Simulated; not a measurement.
# Electron–phonon scattering in CaAs2Pd2 (I4/mmm)

The plan: relax CaAs2Pd2 (I4/mmm), check its phonons, and, if the lattice is stable, compute its Eliashberg function and ρ(T).

Method: DFT PBEsol, scalar-relativistic, plane waves, PAW.

The experiments to compare with:

For CaPd2As2 (PdAs flux-grown single crystal), “Superconducting and Normal State Properties of APd2As2 (A = Ca, Sr, Ba) Single Crystals” (2013, arxiv:1304.7148) gives, by low-temperature heat capacity: Sommerfeld coefficient γ (normal-state gamma per mol formula unit) 6.52 ± 0.02 mJ/(mol K²).

### 1. The starting structure

It takes space group I4/mmm (No. 139, tetragonal). The conventional cell has a = 4.310 Å, b = 4.310 Å, c = 10.227 Å, α = 90.00°, β = 90.00°, γ = 90.00°. Nearest to Ca lie 10 As at 3.29 to 3.88 Å and 8 Pd at 3.34 Å. As has 1 As at 2.46 Å and 4 Pd at 2.53 Å and 5 Ca at 3.29 to 3.88 Å nearest. Nearest to Pd lie 4 As at 2.53 Å and 4 Pd at 3.05 Å and 4 Ca at 3.34 Å. Farther neighbours are not listed.

### 2. Relaxation

The structure is brought to rest under this functional.

File input.yaml:

```yaml
crystal:
  lattice:
    - [-2.1548951894, 2.1548951894, 5.1133625126]
    - [2.1548951894, -2.1548951894, 5.1133625126]
    - [2.1548951894, 2.1548951894, -5.1133625126]
  atoms:
    - { symbol: Ca, position: [0.0, 0.0, 0.0] }
    - { symbol: As, position: [0.37974732, 0.37974732, 0.0] }
    - { symbol: As, position: [0.62025268, 0.62025268, 0.0] }
    - { symbol: Pd, position: [0.75, 0.25, 0.5] }
    - { symbol: Pd, position: [0.25, 0.75, 0.5] }
kpoints:
  mp_grid: { grid: [8, 8, 8] }
hamiltonian:
  xc: pbesol
scf:
  occupations: { method: gaussian, width: 0.1 }
output:
  forces: true
  stress: true
  eigenvalues: true
relax:
  adjacent_minimum: "off"
  f_tol: 0.005
  max_steps: 80
  cell: { stress_tol: 0.05 }
```

The run is started by

```
> dft run input.yaml --threads 16 --pin off --max-ram 61440MiB --backend cuda --events-out ev --progress --plain --runs-dir out
```

Numbers of over 12 decimals in the logs are rounded to 6 here.

What it wrote:

```text
Engine: dft, aarch64-unknown-linux-gnu
Pseudopotentials: kind: paw
Pseudopotential: Ca, paw, valence charge 10, recommended cutoff 420 eV (normal), Ca.paw
Pseudopotential: As, paw, valence charge 15, recommended cutoff 420 eV (normal), As.paw
Pseudopotential: Pd, paw, valence charge 18, recommended cutoff 420 eV (normal), Pd.paw
Functional definition: PBEsol
  exchange = pbesol_x
  correlation = pbesol_c
[...]
Crystal: 5 atoms, lattice volume = 94.977 Å³
Basis set: ecut = 420 eV, 1857 PW (Γ), exchange–correlation on 80×80×80 points (8 copies of the dense FFT grid, shifted against one another)
Bands: 46, of which v1, the nominal top of the filled ones, is band 38 counted from 1 (37 counted from 0)
Symmetry: 16 space group operations
Space group: I4/mmm (ITA 139), of the structure as read, at distance tolerance 4.6e-5 Å
k-points: 59 of 512
Non-local potential: Ca, projectors of the file, l = 0: 3, l = 1: 2, l = 2: 2
Non-local potential: As, projectors of the file, l = 0: 2, l = 1: 2, l = 2: 3, l = 3: 1
Non-local potential: Pd, projectors of the file, l = 0: 2, l = 1: 2, l = 2: 2, l = 3: 1
PAW form: soft (Blöchl's): semilocal exchange-correlation on the pseudo side does not see the compensation charge
PAW frozen core: Ca, regenerated for the run's functional, and the local potential with it (the file was generated under x = pbe(κ = 0.804, μ = 0.219515), c = pbe(β = 0.066725))
PAW frozen core: As, regenerated for the run's functional, and the local potential with it (the file was generated under x = pbe(κ = 0.804, μ = 0.219515), c = pbe(β = 0.066725))
PAW frozen core: Pd, regenerated for the run's functional, and the local potential with it (the file was generated under x = pbe(κ = 0.804, μ = 0.219515), c = pbe(β = 0.066725))
PAW one-centre angular grid: Ca, 110 points (default); XC on 64 Gauss nodes
PAW one-centre angular grid: As, 590 points (default); XC on 64 Gauss nodes
PAW one-centre angular grid: Pd, 590 points (default); XC on 64 Gauss nodes
Initial density: superposition of atomic densities (neutral atoms: chi_scale 0, normalization atom), corrected by the library's trained network
Initial wavefunctions: pseudopotential atomic-orbital guess
[...]
Functional: x = pbesol(κ = 0.804, μ = 0.123457), c = pbesol(β = 0.046)
SCF iter   1: F=—  HF=-25236.896271 eV  |F-HF|=—  |Δ(HF+E_count)|=         —  Δρ=6.10e-3  dr2=3.69e-2  ethr=1.77e-3  ⟨swp⟩=7.3  Hψ=11081  notcnv=0
preconditioner: auto → Kerker (q_TF=auto, 2.629 Å⁻¹)  [metal: Δε(μ)=0.045 eV  Ē_g=10.294 eV  σ=0.100 eV  W_gap=0.25  n_scr=32 (ndim 8)  ℏωp=23.5 eV  f_vac=0.000  D(μ)=1.51/eV (n_scr^D=10)]
SCF iter   2: F=—  HF=-25236.888570 eV  |F-HF|=—  |Δ(HF+E_count)|=   7.70e-3  Δρ=2.39e-3  dr2=6.46e-3  ethr=4.86e-5  ⟨swp⟩=2.8  Hψ=5223  notcnv=0
[...]
SCF iter   8: F=-25236.887529 eV  HF=-25236.887529 eV  |F-HF|=1.42e-8  |Δ(HF+E_count)|=   6.89e-8  Δρ=3.10e-6  dr2=2.17e-8  ethr=1.32e-10  ⟨swp⟩=8.1  Hψ=11105  notcnv=0
SCF 1 converged in 8 iterations: F = -25236.887529 eV  dr2 = 2.17e-8
  greatest PAW one-centre occupation: 0.999 electrons in one spin orbital (limit 2), on the As atom at site 2 (counted from 0), in its partial waves of l = 2
relax step   1: F+E_penalty+E_count = -25236.88752876 eV  Δ(F+E_penalty+E_count) = +0.000e0 eV  max|allowed force component| = 2.378e-1 eV/Å  Δτ_max = 0.0000 Å  P = -2.741 GPa  Ω = 94.977 Å³  (8 SCF iters, dr2 threshold 1.00e-7 eV, accepted)
[...]
Crystal: 5 atoms, lattice volume = 92.054 Å³
Basis set: ecut = 420 eV, 1793 PW (Γ), exchange–correlation on 80×80×80 points (8 copies of the dense FFT grid, shifted against one another)
[...]
iter 1 solved again at ethr=1.19e-4 eV; its pass at ethr=3.10e-3 eV (dr2=9.05e-2 eV) is discarded
SCF iter   1: F=—  HF=-25236.927371 eV  |F-HF|=—  |Δ(HF+E_count)|=         —  Δρ=6.36e-3  dr2=9.09e-2  ethr=1.19e-4  ⟨swp⟩=1.0  Hψ=12316  notcnv=0
preconditioner: auto → Kerker (q_TF=auto, 2.643 Å⁻¹)  [metal: Δε(μ)=0.052 eV  Ē_g=10.415 eV  σ=0.100 eV  W_gap=0.28  n_scr=32 (ndim 8)  ℏωp=23.9 eV  f_vac=0.000  D(μ)=1.28/eV (n_scr^D=2)]
[...]
SCF 2 converged in 7 iterations: F = -25236.909970 eV  dr2 = 2.01e-7
relax step   2: F+E_penalty+E_count = -25236.90996983 eV  Δ(F+E_penalty+E_count) = -2.244e-2 eV  max|allowed force component| = 4.839e-2 eV/Å  Δτ_max = 0.0066 Å  P = +0.579 GPa  Ω = 92.054 Å³  energy of the carried Pulay correction = +4.917e-4 eV  (7 SCF iters, dr2 threshold 5.00e-7 eV, accepted)
[...]
SCF 3 converged in 6 iterations: F = -25236.911045 eV  dr2 = 1.24e-7
relax step   3: F+E_penalty+E_count = -25236.91104511 eV  Δ(F+E_penalty+E_count) = -1.075e-3 eV  max|allowed force component| = 5.462e-3 eV/Å  Δτ_max = 0.0005 Å  P = -0.033 GPa  Ω = 92.573 Å³  energy of the carried Pulay correction = +4.032e-4 eV  (6 SCF iters, dr2 threshold 5.00e-7 eV, accepted)
[...]
relax step   4: F+E_penalty+E_count = -25236.91109682 eV  Δ(F+E_penalty+E_count) = -5.171e-5 eV  max|allowed force component| = 2.917e-3 eV/Å  Δτ_max = 0.0009 Å  P = -0.015 GPa  Ω = 92.571 Å³  energy of the carried Pulay correction = +4.036e-4 eV  (6 SCF iters, dr2 threshold 3.07e-8 eV, accepted)
[...]
SCF 5 converged in 6 iterations: F = -25236.910667 eV  dr2 = 3.27e-12
[...]
relax step   5: F+E_penalty+E_count = -25236.91066730 eV  Δ(F+E_penalty+E_count) = +4.295e-4 eV  max|allowed force component| = 2.839e-3 eV/Å  Δτ_max = 0.0000 Å  P = -0.011 GPa  Ω = 92.571 Å³  stress off target by 3.54e-2 GPa  SCF on the basis re-selected at this cell (its energy is not comparable with the rows above)  (6 SCF iters)
[...]
SCF converged after 6 iterations
Free energy (F): -25236.910667 eV
Harris-Foulkes:  -25236.910667 eV  (|F-HF|=3.64e-12)
Internal energy: -25236.903838 eV  (E = F + TS)
E sigma→0 (E₀):  -25236.907253 eV
Entropy (-TS):   -0.006829 eV (-1.366 meV/atom)
Fermi energy:    14.095191 eV
--- Per-component energies (eV) ---
  E_band       = -950.950022
  E_kinetic    = 1517.471798
  E_local      = -8898.058255  (includes V_loc(G=0)·N_el)
  E_nonlocal   = -830.295502
  E_hartree    = 4141.647440
  E_xc         = -631.042795
  E_vxc        = -754.624673  (∫ρ·V_xc dr)
  E_paw        = -11796.737204  (= ΣΔE_a)
  E_vpaw       = -268.738828  (= ΣTr[D̂ρ^β])
  E_aug_tail   = 0.000443  (compensation charges beyond the density's cutoff)
  E_ewald      = -8742.546463
  E_core_change = 2.656700  (= ΣΔE_core)
  E_smearing   = -0.006829  (= −TS)
  E_closure    = 0.000000  (closes the sum)
  Σ components = -25236.910667   (vs F -25236.910667, Δ=0.00e0)
--- Forces (eV/Å), atoms counted from 1 ---
  atom   1  Ca    -0.00000000    -0.00000000     0.00000000
  atom   2  As     0.00000000     0.00000000    -0.00283855
  atom   3  As     0.00000000     0.00000000     0.00283855
  atom   4  Pd    -0.00000000    -0.00000000     0.00000000
  atom   5  Pd     0.00000000    -0.00000000     0.00000000
  max |Σ_I F_I| component: 3.12e-17 eV/Å
--- Stress (GPa, compression-positive) ---
        0.000560       0.000000       0.000000
        0.000000       0.000560      -0.000000
        0.000000       0.000000      -0.035351
  P = ⅓ Tr σ = -0.0114 GPa (-0.114 kbar)
--- Band table (eV; the first three rows and the last of 59) ---
  k-point 0: bands = [... 34 lower, 12.6762, 12.6762, 12.7416, 14.5709, 14.5709, 14.8239, 15.7290, 17.5133, ... 4 higher]
  k-point 1: bands = [... 34 lower, 11.7776, 12.4554, 13.2610, 13.6435, 14.0677, 16.0993, 16.3107, 17.6483, ... 4 higher]
  k-point 2: bands = [... 34 lower, 11.5499, 11.9025, 12.8641, 13.3790, 13.6126, 16.8927, 17.3393, 17.5895, ... 4 higher]
  k-point 58: bands = [... 34 lower, 12.3483, 12.7415, 13.7172, 14.7935, 15.4969, 15.9622, 16.7128, 16.7128, ... 4 higher]
--- Relaxed structure (4 steps of the walk, 4 accepted, 1 SCFs on fresh bases) ---
  F+E_penalty+E_count = -25236.91066730 eV   max|allowed force component| = 2.839e-3 eV/Å   (the final SCF, on the basis selected at the relaxed cell)
  cell:  # Å, volume = 92.5715 Å³
    - [-2.139201, 2.139201, 5.057245]
    - [2.139201, -2.139201, 5.057245]
    - [2.139201, 2.139201, -5.057245]
  atoms:
    - { symbol: Ca, position: [0, 0, 0] }
    - { symbol: As, position: [0.378968, 0.378968, 0] }
    - { symbol: As, position: [0.621032, 0.621032, 0] }
    - { symbol: Pd, position: [0.750000, 0.250000, 0.500000] }
    - { symbol: Pd, position: [0.250000, 0.750000, 0.500000] }
```

Run time: 4.5 s. Hardware: 1 × NVIDIA GB200 with 16 threads of Arm Neoverse V2, shared host; peak memory 1.1 GiB; 12 s of CPU time.

Relaxation path:

| step | energy less that of the first step (eV) | largest force component (eV/Å) | pressure (GPa) | volume (Å³) |
| --- | --- | --- | --- | --- |
| 1 | 0.0000 | 0.2377 | -2.74 | 94.98 |
| 2 | -0.0224 | 0.0484 | 0.58 | 92.05 |
| 3 | -0.0235 | 0.0055 | -0.03 | 92.57 |
| 4 | -0.0236 | 0.0029 | -0.01 | 92.57 |
| 5 | -0.0231 | 0.0028 | -0.01 | 92.57 |

The log counts 1 steps on a newly chosen plane-wave basis, not all of them marked here; energy and pressure can jump at such steps.

Forces are held to the 16 operations that the run works with; a distortion that breaks them can't arise in this run.

| conventional cell, symmetrised | before | after | change |
| --- | --- | --- | --- |
| a (Å) | 4.310 | 4.278 | -0.7 % |
| b (Å) | 4.310 | 4.278 | -0.7 % |
| c (Å) | 10.227 | 10.114 | -1.1 % |
| volume (Å³/atom) | 19.00 | 18.51 | -2.5 % |

Numbers from this step:

```yaml
pressure: -0.01141 GPa
volume_per_atom: 18.51 Å³/atom
metallic_on_mesh: yes
gap_on_the_k_mesh: 0 eV
```

The largest force is now 0.0028 eV/Å and the largest stress component 0.035 GPa.

### 3. Tight relaxation

Residual forces and stress shift phonon frequencies, so the cell is relaxed again, with tight thresholds and the mesh and smearing of this input.

File input.yaml:

```yaml
crystal:
  lattice:
    - [-2.1392009776, 2.1392009776, 5.0572445993]
    - [2.1392009776, -2.1392009776, 5.0572445993]
    - [2.1392009776, 2.1392009776, -5.0572445993]
  atoms:
    - { symbol: Ca, position: [0.0, 0.0, 0.0] }
    - { symbol: As, position: [0.3789675104, 0.3789675104, 0.0] }
    - { symbol: As, position: [0.6210324896, 0.6210324896, 0.0] }
    - { symbol: Pd, position: [0.75, 0.25, 0.5] }
    - { symbol: Pd, position: [0.25, 0.75, 0.5] }
kpoints:
  mp_grid: { grid: [10, 10, 10] }
hamiltonian:
  xc: pbesol
scf:
  occupations: { method: methfessel_paxton, width: 0.2 }
output:
  forces: true
  stress: true
  eigenvalues: true
relax:
  adjacent_minimum: "off"
  f_tol: 0.001
  max_steps: 60
  cell: { stress_tol: 0.01 }
```

What it wrote:

```text
[the first part of the log is left out]
  E_core_change = 2.656700  (= ΣΔE_core)
  E_smearing   = 0.002261  (= −TS)
  E_closure    = 0.000000  (closes the sum)
  Σ components = -25236.903570   (vs F -25236.903570, Δ=0.00e0)
--- Forces (eV/Å), atoms counted from 1 ---
  atom   1  Ca    -0.00000000     0.00000000    -0.00000000
  atom   2  As     0.00000000     0.00000000     0.00077176
  atom   3  As     0.00000000     0.00000000    -0.00077176
  atom   4  Pd    -0.00000000    -0.00000000     0.00000000
[...]
P = ⅓ Tr σ = -0.0000 GPa (-0.000 kbar)
--- Band table (eV; the first three rows and the last of 102) ---
[...]
--- Relaxed structure (3 steps of the walk, 3 accepted, 1 SCFs on fresh bases) ---
[...]
cell:  # Å, volume = 92.6425 Å³
    - [-2.138625, 2.138625, 5.063854]
    - [2.138625, -2.138625, 5.063854]
    - [2.138625, 2.138625, -5.063854]
  atoms:
    - { symbol: Ca, position: [0, 0, 0] }
    - { symbol: As, position: [0.378951, 0.378951, 0] }
    - { symbol: As, position: [0.621049, 0.621049, 0] }
    - { symbol: Pd, position: [0.75, 0.25, 0.5] }
    - { symbol: Pd, position: [0.25, 0.75, 0.5] }
```

The job ended after 4.1 s (1 × NVIDIA GB200 with 16 threads; peak memory 1.1 GiB).

The steps of the relaxation:

| step | energy less that of the first step (eV) | largest force component (eV/Å) | pressure (GPa) | volume (Å³) |
| --- | --- | --- | --- | --- |
| 1 | 0.0000 | 0.0126 | 0.08 | 92.57 |
| 2 | 0.0000 | 0.0046 | 0.00 | 92.64 |
| 3 | 0.0000 | 0.0008 | 0.00 | 92.64 |
| 4 | -0.0001 | 0.0008 | 0.00 | 92.64 |

The log counts 1 steps on a newly chosen plane-wave basis, not all of them marked here; energy and pressure can jump at such steps.

| conventional cell, symmetrised | before | after | change |
| --- | --- | --- | --- |
| a (Å) | 4.278 | 4.277 | -0.0 % |
| b (Å) | 4.278 | 4.277 | -0.0 % |
| c (Å) | 10.114 | 10.128 | +0.1 % |
| volume (Å³/atom) | 18.51 | 18.53 | +0.1 % |

The relaxed structure:

```xyz
5
Lattice="-2.1386 2.1386 5.0639 2.1386 -2.1386 5.0639 2.1386 2.1386 -5.0639" Properties=species:S:1:pos:R:3 pbc="T T T"
Ca    0.0000    0.0000    0.0000
As    0.0000    0.0000    3.8379
As    0.0000    0.0000    6.2898
Pd    0.0000    2.1386    2.5319
Pd    2.1386    0.0000    2.5319
```

Numbers from this step:

* pressure: -2.29e-5 GPa
* volume per atom: 18.53 Å³/atom

The largest force is now 7.7e-4 eV/Å and the largest stress component 0.0016 GPa, small enough for phonons.

(Part 1 of 3 ends here.)

[Logs are printed without paths, hosts, clocks, repeated set-up lines and the standing remarks that a program may print on its own settings, such as how far it seeks lower states.]

[Hosts, paths, dates, database ids (printed as entryN), source tags and the programs' standing remarks are cut or masked in the printed files.]
